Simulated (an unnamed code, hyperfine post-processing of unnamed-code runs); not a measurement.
# Reading the 23Na spectrum of NaNiO2

Calculated values: DFT, PBEsol+U, plane-wave PAW, default files (PAW set soft_2), collinear spin, scalar-relativistic (unnamed code), contact and point-dipole shifts scaled to 298 K with Θ = 0 K (a pure Curie law); spin-only moments, above the ordering temperature.

```cif
data_structure
_symmetry_space_group_name_H-M 'P 1'
_symmetry_Int_Tables_number 1
_cell_length_a 5.7200
_cell_length_b 3.0244
_cell_length_c 5.4737
_cell_angle_alpha 76.267
_cell_angle_beta 74.856
_cell_angle_gamma 61.783
_cell_volume 79.82
loop_
_atom_site_label
_atom_site_type_symbol
_atom_site_fract_x
_atom_site_fract_y
_atom_site_fract_z
_atom_site_occupancy
Ni1 Ni 0.00000 0.00000 0.00000 1
Ni2 Ni 0.50000 0.00000 0.00000 1
Na3 Na 0.25000 0.50000 0.50000 1
Na4 Na 0.75000 0.50000 0.50000 1
O5 O 0.35618 0.77012 0.80499 1
O6 O 0.85618 0.77012 0.80499 1
O7 O 0.14382 0.22988 0.19501 1
O8 O 0.64382 0.22988 0.19501 1
```

23Na MAS at 11.7 T (131.8 MHz), 30 kHz, 298 K; contact and dipolar shift alone, no orbital or quadrupolar part; lines under 1.5 % of the strongest are left out. Lines of the NMR spectrum (strongest = 100):

| position (ppm) | intensity |
| --- | --- |
| 1251.2 | 2.1 |
| 1478.8 | 29 |
| 1706.3 | 100 |
| 1933.9 | 17 |
| 2161.4 | 7.4 |

Q: Find the isotropic shifts among the lines and assign them to the Na sites.

Sidebands are spaced by 228 ppm (the spinning rate over the resonance of 131.8 MHz). An isotropic line need not be the tallest: it is the area-weighted centre of its own family of sidebands, and the one that stays put when the rate is changed. Isotropic shifts: 1706 ppm for atom 3 and the 1 atom equivalent to it (12 Ni through links of 88 to 94° (12) and 165 to 168° (6)), reduced anisotropy 397 ppm.

Cost of the run (unnamed code, SCF and fields at the nuclei, PBEsol+U, spin-polarised, NaNiO2, 8 atoms, k-mesh 5×8×4, cutoff 420 eV): 20 s of wall time on 4 threads of Arm Neoverse V2, shared host.

[Logs are printed without paths, hosts, clocks, repeated set-up lines and the standing remarks that a program may print on its own settings, such as how far it seeks lower states.]

[Hosts, paths, dates, database ids (printed as entryN), source tags and the programs' standing remarks are cut or masked in the printed files.]
